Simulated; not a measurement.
## ZrPbO3 (Pm-3m): phonons and vibrational spectra

How does ZrPbO3 (Pm-3m) vibrate, and is this structure a minimum?

Method: DFT PBEsol, scalar-relativistic, plane waves, PAW; PAW set soft_1.

Most raw output is cut from this account.

## 1. Starting point

The structure is cubic, space group Pm-3m (No. 221). Conventional cell: a = 4.209 Å, b = 4.209 Å, c = 4.209 Å, α = 90.00°, β = 90.00°, γ = 90.00°. Zr has 6 O at 2.10 Å nearest. Pb has 12 O at 2.98 Å nearest. Nearest to O lie 2 Zr at 2.10 Å. Farther neighbours and most contacts between anions are not listed.

Structure file:

```cif
data_structure
_symmetry_space_group_name_H-M 'Pm-3m'
_symmetry_Int_Tables_number 221
_cell_length_a 4.2089
_cell_length_b 4.2089
_cell_length_c 4.2089
_cell_angle_alpha 90.000
_cell_angle_beta 90.000
_cell_angle_gamma 90.000
_cell_volume 74.56
loop_
_atom_site_label
_atom_site_type_symbol
_atom_site_symmetry_multiplicity
_atom_site_Wyckoff_symbol
_atom_site_fract_x
_atom_site_fract_y
_atom_site_fract_z
_atom_site_occupancy
Zr1 Zr 1 a 0.00000 0.00000 0.00000 1
Pb1 Pb 1 b 0.50000 0.50000 0.50000 1
O1 O 3 d 0.50000 0.00000 0.00000 1
```

## 2. Relaxation

Harmonic phonons are second derivatives at a point where the forces vanish, and they are wanted at zero stress, so atoms and cell are relaxed first.

input.yaml

```yaml
crystal:
  lattice:
    - [4.208933, 0.0, 0.0]
    - [0.0, 4.208933, 0.0]
    - [0.0, 0.0, 4.208933]
  atoms:
    - { symbol: Zr, position: [0.0, 0.0, 0.0] }
    - { symbol: Pb, position: [0.5, 0.5, 0.5] }
    - { symbol: O, position: [0.5, 0.0, 0.0] }
    - { symbol: O, position: [0.0, 0.0, 0.5] }
    - { symbol: O, position: [0.0, 0.5, 0.0] }
kpoints:
  mp_grid: { grid: [6, 6, 6] }
hamiltonian:
  xc: pbesol
  pseudopotentials: { kind: paw, paw: { folder: soft_1 }, xc_functional: pbe }
scf:
  occupations: { method: gaussian, width: 0.02 }
output:
  forces: true
  stress: true
  eigenvalues: true
relax:
  adjacent_minimum: "off"
  f_tol: 0.005
  max_steps: 80
  cell: { stress_tol: 0.05 }
```

On the command line:

```console
dft run input.yaml --threads 4 --pin off --max-ram 10240MiB --backend cpu --events-out ev --progress --plain --runs-dir out
```

Elapsed: 6.8 s, on 4 threads of Intel Xeon Platinum 8259CL at 2.50GHz (Skylake/Cascade Lake), shared host; peak memory 0.47 GiB.

Step by step:

```
step  energy less that of the first step (eV)  largest force component (eV/Å)  pressure (GPa)  volume (Å³)
   1                                   0.0000                          0.0000           -7.41        74.56
   2                                  -0.0720                          0.0000            4.35        69.39
   3                                  -0.0906                          0.0000           -0.32        71.21
   4                                  -0.0910                          0.0000           -0.01        71.09
  5*                                  -0.0860                          0.0000           -0.16        71.09
   6                                  -0.0861                          0.0000            0.00        71.02
  7*                                  -0.0859                          0.0000            0.00        71.02
```

Relaxation steps marked * repeat the geometry before them on a plane-wave basis chosen anew for their cell, so energy and pressure can jump there.

The run keeps the 48 symmetry operations that it works with, so distortions that break them were not tested.

```
conventional cell, symmetrised  before  after  change
                         a (Å)   4.209  4.141  -1.6 %
                         b (Å)   4.209  4.141  -1.6 %
                         c (Å)   4.209  4.141  -1.6 %
              volume (Å³/atom)   14.91  14.20  -4.8 %
```

Final coordinates:

```cif
data_structure
_symmetry_space_group_name_H-M 'P 1'
_symmetry_Int_Tables_number 1
_cell_length_a 4.1412
_cell_length_b 4.1412
_cell_length_c 4.1412
_cell_angle_alpha 90.000
_cell_angle_beta 90.000
_cell_angle_gamma 90.000
_cell_volume 71.02
loop_
_atom_site_label
_atom_site_type_symbol
_atom_site_fract_x
_atom_site_fract_y
_atom_site_fract_z
_atom_site_occupancy
Zr1 Zr 0.00000 0.00000 0.00000 1
Pb2 Pb 0.50000 0.50000 0.50000 1
O3 O 0.50000 0.00000 0.00000 1
O4 O 0.00000 0.00000 0.50000 1
O5 O 0.00000 0.50000 0.00000 1
```

This step gave:

```yaml
pressure: -0.001878 GPa
gap_on_the_k_mesh: 2.339 eV
volume_per_atom: 14.20 Å³
direct_gap_on_mesh: 2.362 eV
```

In this step the volume went from 14.91 to 14.20 Å³/atom.

## 3. Tight relaxation, k-mesh 8×8×8

Phonons need a cell at rest on their own settings, so the relaxation is repeated with tight tolerances on forces and stress, using the mesh and the filling of the phonon run that follows.

input.yaml

```yaml
crystal:
  lattice:
    - [4.1411716751, 0.0, 0.0]
    - [0.0, 4.1411716751, 0.0]
    - [0.0, 0.0, 4.1411716751]
  atoms:
    - { symbol: Zr, position: [0.0, 0.0, 0.0] }
    - { symbol: Pb, position: [0.5, 0.5, 0.5] }
    - { symbol: O, position: [0.5, 0.0, 0.0] }
    - { symbol: O, position: [0.0, 0.0, 0.5] }
    - { symbol: O, position: [0.0, 0.5, 0.0] }
kpoints:
  mp_grid: { grid: [8, 8, 8] }
hamiltonian:
  xc: pbesol
  pseudopotentials: { kind: paw, paw: { folder: soft_1 }, xc_functional: pbe }
scf:
  occupations: { method: fixed }
output:
  forces: true
  stress: true
  eigenvalues: true
  write_density: true
  write_potential: true
  elf: true
  volumetric_format: npy
relax:
  adjacent_minimum: "off"
  f_tol: 0.001
  max_steps: 60
  cell: { stress_tol: 0.01 }
```

Run time: 3.2 s. Hardware: 4 threads; peak memory 0.48 GiB.

Little changed from the start: no atom moved by 0.005 Å and no cell edge by 0.1 %.

Numbers from this step:

```
pressure           : -0.004488 GPa
gap on the k-mesh  : 2.340 eV
direct gap on mesh : 2.363 eV
```

ELF in the ac plane at fractional y = 0.000, with atoms of Zr and O within 0.2 Å of it. It is the smooth field of the valence electrons, not physical close to the nuclei.

Ten even steps from '_' (0.02) to '@' (0.81), each cell a mean:
```
++%%%%--**@@%%**@@@@--++@@##
@@@@**::==@@@@@@@@%%::--%%@@
++==::__::**%%%%##++..__--++
==--::..__::====--..__..::--
@@@@##==____________..++%%@@
%%@@@@**..__________--##@@@@
==##@@##::__________==%%@@**
**%%@@##::__________==%%@@%%
@@@@%%++..__________::**@@@@
**++==::__..::::..____::==**
==--..__::++####**==..__::--
@@%%++..==%%@@@@@@##::::**%%
**%%%%--++@@%%##@@@@--==@@%%
::**@@==**@@**==%%@@==++@@++
```
Columns run along a (4.1 Å), rows up along c (4.1 Å). Atoms in or near the plane, at fractional coordinates: Zr at (0.00, 0.00), O at (0.50, 0.00), O at (0.00, 0.50).

Valence density in the ac plane at fractional y = 0.000, with atoms of Zr and O within 0.2 Å of it. It is the smooth field of the valence electrons, not physical close to the nuclei.

Values in e/Å³, 14 rows by 14 columns, each cell a mean:
```
4.1 4.0 2.2 0.9 0.8 2.0 5.0 6.1 3.8 1.6 0.6 1.1 3.0 4.1
3.4 2.8 1.2 0.5 0.5 1.0 2.2 2.6 1.7 0.8 0.4 0.6 1.8 3.0
1.3 1.0 0.4 0.2 0.2 0.3 0.5 0.6 0.4 0.3 0.2 0.2 0.6 1.1
0.8 0.6 0.3 0.2 0.1 0.1 0.2 0.2 0.2 0.1 0.1 0.2 0.4 0.6
2.0 1.4 0.5 0.2 0.1 0.1 0.1 0.1 0.1 0.1 0.1 0.3 0.8 1.6
4.9 3.2 1.0 0.3 0.1 0.1 0.0 0.0 0.0 0.1 0.2 0.4 1.7 3.8
7.9 5.1 1.5 0.4 0.1 0.1 0.0 0.0 0.0 0.1 0.2 0.6 2.6 6.1
6.6 4.2 1.2 0.4 0.1 0.1 0.0 0.0 0.0 0.1 0.2 0.5 2.2 5.0
2.5 1.7 0.6 0.3 0.1 0.1 0.1 0.1 0.1 0.1 0.1 0.3 1.0 2.0
1.0 0.7 0.4 0.2 0.1 0.1 0.1 0.1 0.1 0.1 0.1 0.2 0.5 0.8
1.0 0.8 0.4 0.2 0.2 0.3 0.4 0.4 0.3 0.2 0.2 0.2 0.5 0.9
2.5 1.9 0.8 0.4 0.4 0.6 1.2 1.5 1.0 0.5 0.3 0.4 1.2 2.2
4.2 3.8 1.9 0.8 0.7 1.7 4.2 5.1 3.2 1.4 0.6 1.0 2.8 4.0
3.8 4.2 2.5 1.0 1.0 2.5 6.6 7.9 4.9 2.0 0.8 1.3 3.4 4.1
```
Columns run along a (4.1 Å), rows up along c (4.1 Å). Atoms in or near the plane, at fractional coordinates: Zr at (0.00, 0.00), O at (0.50, 0.00), O at (0.00, 0.50).

Electrostatic potential energy in the ac plane at fractional y = 0.000, with atoms of Zr and O within 0.2 Å of it. With pseudopotentials it is smooth inside the atoms' cores, unlike the true potential.

Values in eV, 14 rows by 14 columns, each cell a mean:
```
-47 -46 -31  -8   5 -10 -27 -32 -22  -4   4 -14 -39 -46
-42 -37 -19  -1   9   5 -12 -16  -6   8   7  -5 -28 -39
-17 -12   0   7  12  14  13  12  13  13  11   6  -5 -14
  3   4   8  11  14  15  15  15  15  14  13  11   7   4
 -9  -1  11  14  15  15  15  15  15  15  14  13   8  -4
-27 -20   4  14  15  15  14  14  15  15  15  13  -6 -22
-39 -29  -4  13  15  15  14  14  14  15  15  12 -16 -32
-33 -25   0  14  15  15  14  14  14  15  15  13 -12 -27
-15  -7  11  14  15  15  15  15  15  15  15  14   5 -10
  3   6  10  13  14  15  15  15  15  15  14  12   9   5
-11  -6   3   8  13  14  14  13  14  14  11   7  -1  -8
-34 -28 -11   3  10  11   0  -4   4  11   8   0 -19 -31
-47 -45 -28  -6   6  -7 -25 -29 -20  -1   4 -12 -37 -46
-47 -47 -34 -11   3 -15 -33 -39 -27  -9   3 -17 -42 -47
```
Columns run along a (4.1 Å; values clipped at the 3rd and 97th percentile), rows up along c (4.1 Å). Atoms in or near the plane, at fractional coordinates: Zr at (0.00, 0.00), O at (0.50, 0.00), O at (0.00, 0.50).

The forces vanish by symmetry and the pressure is -0.004 GPa, within the tolerances set. The cell now holds 14.20 Å³/atom.

## 4. A first phonon run

The phonons are first tried on the mesh that the gap suggested.

input.yaml, the sections that differ from step 3:

```yaml
output:
  eigenvalues: true
phonons:
  method: dfpt
  dielectric: true
  rigid_motions: translations
  raman: true
# crystal, kpoints, hamiltonian, scf: as in step 3
# relax: removed
```

Elapsed: 2.4 min, on 4 threads; peak memory 1.5 GiB.

This step gave:

```
sum-rule residual before enforcement                    : 9.80e-5 eV/Å²
miss of the charge sum rule                             : 6.66e-4 e
estimated error of the dielectric tensor                : 0.02027
estimated error of the Born charges                     : 0.02116 e
point group                                             : m-3m
highest optical mode at the zone centre (no LO-TO term) : 548.9 cm⁻¹
lowest optical zone-centre mode                         : -134.3 cm⁻¹
mean high-frequency dielectric constant                 : 6.951
largest Born charge (third of the trace)                : 5.928 e
top of the zone-centre spectrum with the field          : 683.9 cm⁻¹
```

The highest optical mode at Γ without the field comes at 548.9 cm⁻¹, but the log warns of the mesh: “the force constants stand on the 8×8×8 k-mesh, whose period is 13.84 times the interband length at k = (0.0000, 0.0000, -0.5000), direct gap 2.363 eV, under 14: take them and everything formed from them as unconverged”.

## 5. Relaxing to small forces for the phonons, k-mesh 12×12×12

The k mesh is raised to 12×12×12 since a zone-centre run on the first mesh warned that it was too coarse for the force constants, and the cell is relaxed again on it.

input.yaml, the sections that differ from step 4:

```yaml
kpoints:
  mp_grid: { grid: [12, 12, 12] }
output:
  forces: true
  stress: true
  eigenvalues: true
relax:
  adjacent_minimum: "off"
  f_tol: 0.001
  max_steps: 60
  cell: { stress_tol: 0.01 }
# crystal, hamiltonian, scf: as in step 4
# phonons: removed
```

Elapsed: 6.8 s, on 4 threads; peak memory 0.53 GiB; 24 s of CPU time.

Little changed from the start: no atom moved by 0.005 Å and no cell edge by 0.1 %.

Numbers from this step:

```yaml
pressure: -0.004393 GPa
```

The forces vanish by symmetry and the pressure is -0.004 GPa, within the tolerances set. The cell now holds 14.20 Å³/atom.

## 6. Zone-centre response

The zone centre comes first: it holds the modes that light can see, as far as symmetry allows. The response to a homogeneous field gives the Born charges and the dielectric tensor, and its change with displacement the Raman tensors.

Changes to input.yaml since step 5:

```diff
@@ -19,9 +19,7 @@
 output:
-  forces: true
-  stress: true
   eigenvalues: true
-relax:
-  adjacent_minimum: "off"
-  f_tol: 0.001
-  max_steps: 60
-  cell: { stress_tol: 0.01 }
+phonons:
+  method: dfpt
+  dielectric: true
+  rigid_motions: translations
+  raman: true
```

Elapsed: 4.7 min, on 4 threads; peak memory 3.7 GiB.

Numbers from this step:

| Quantity | Value |
| --- | --- |
| sum-rule residual before enforcement | 1.03e-4 eV/Å² |
| miss of the charge sum rule | 2.63e-4 e |
| estimated error of the dielectric tensor | 0.01992 |
| estimated error of the Born charges | 0.01912 e |

Without the LO-TO term. Patterns of degenerate modes are one choice out of their space. Modes at Γ, with each element's share of the kinetic energy (negative means imaginary):

```
mode  frequency (cm⁻¹)  symmetry  Zr %  Pb %  O %
   1            -134.3       T1u     3    25   71
   2            -134.3       T1u     3    25   71
   3            -134.3       T1u     3    25   71
   4               0.0  acoustic    26    60   14
   5               0.0  acoustic    26    60   14
   6               0.0  acoustic    26    60   14
   7              70.4       T2u     0     0  100
   8              70.4       T2u     0     0  100
   9              70.4       T2u     0     0  100
  10             153.9       T1u    66    15   19
  11             153.9       T1u    66    15   19
  12             153.9       T1u    66    15   19
  13             548.9       T1u     4     0   96
  14             548.9       T1u     4     0   96
  15             548.9       T1u     4     0   96
```

Displacements in mode 3 (-134.3 cm⁻¹), the largest set to 1:
```
Zr1  0.00 -0.01  0.13
Pb2  0.00  0.01 -0.25
O3   0.00 -0.04  1.00
O4   0.00 -0.04  0.46
O5   0.00 -0.02  1.00
```

Displacements in mode 12 (153.9 cm⁻¹), the largest set to 1:
```
Zr1 -0.03 -0.04  1.00
Pb2  0.01  0.01 -0.31
O3   0.00  0.04 -0.90
O4   0.02  0.04  0.13
O5   0.02 -0.01 -0.90
```

Optical modes at the zone centre, without and with the macroscopic field of the longitudinal modes; each column is sorted by frequency, so a row need not hold one and the same mode. Modes with and without the field, by row:

```
rank among optical modes  no field (cm⁻¹)  q along (1, 0, 0) (cm⁻¹)
                       1           -134.3                    -134.3
                       2           -134.3                    -134.3
                       3           -134.3                      70.4
                       4             70.4                      70.4
                       5             70.4                      70.4
                       6             70.4                      81.5
                       7            153.9                     153.9
                       8            153.9                     153.9
                       9            153.9                     322.6
                      10            548.9                     548.9
                      11            548.9                     548.9
                      12            548.9                     683.9
```

Born charge (rows field, columns displacement) (e), principal values of the symmetric part by kind of site:

```
atom  atoms with these values    low  middle   high   mean
 Zr1                        1   5.93    5.93   5.93   5.93
 Pb2                        1   3.91    3.91   3.91   3.91
  O3                        3  -4.90   -2.47  -2.47  -3.28
```

In full for Pb2:

```
3.91 0.00 0.00
0.00 3.91 0.00
0.00 0.00 3.91
```

High-frequency dielectric tensor:

```
6.95 0.00 0.00
0.00 6.95 0.00
0.00 0.00 6.95
```

Transverse modes; imaginary modes are left out. Infrared lines, with heights relative to the strongest:

```
position (cm⁻¹)  label  relative intensity
             70    T2u                 0.0
            154    T1u                  48
            549    T1u                 100
```

Before it was imposed, the acoustic sum rule was missed by 1.0e-4 eV/Å² and the charge sum rule by 2.6e-4 e. Small misses are needed for a sound result but don't prove that mesh and cutoff are converged. Against the first mesh the highest mode moved by +0.0 cm⁻¹. The lowest optical mode is imaginary, 134.3i cm⁻¹, so the energy falls along it.

(Part 1 of 2 ends here.)

[Logs are printed without paths, hosts, clocks, repeated set-up lines and the standing remarks that a program may print on its own settings, such as how far it seeks lower states.]

[Hosts, paths, dates, database ids (printed as entryN), source tags and the programs' standing remarks are cut or masked in the printed files.]
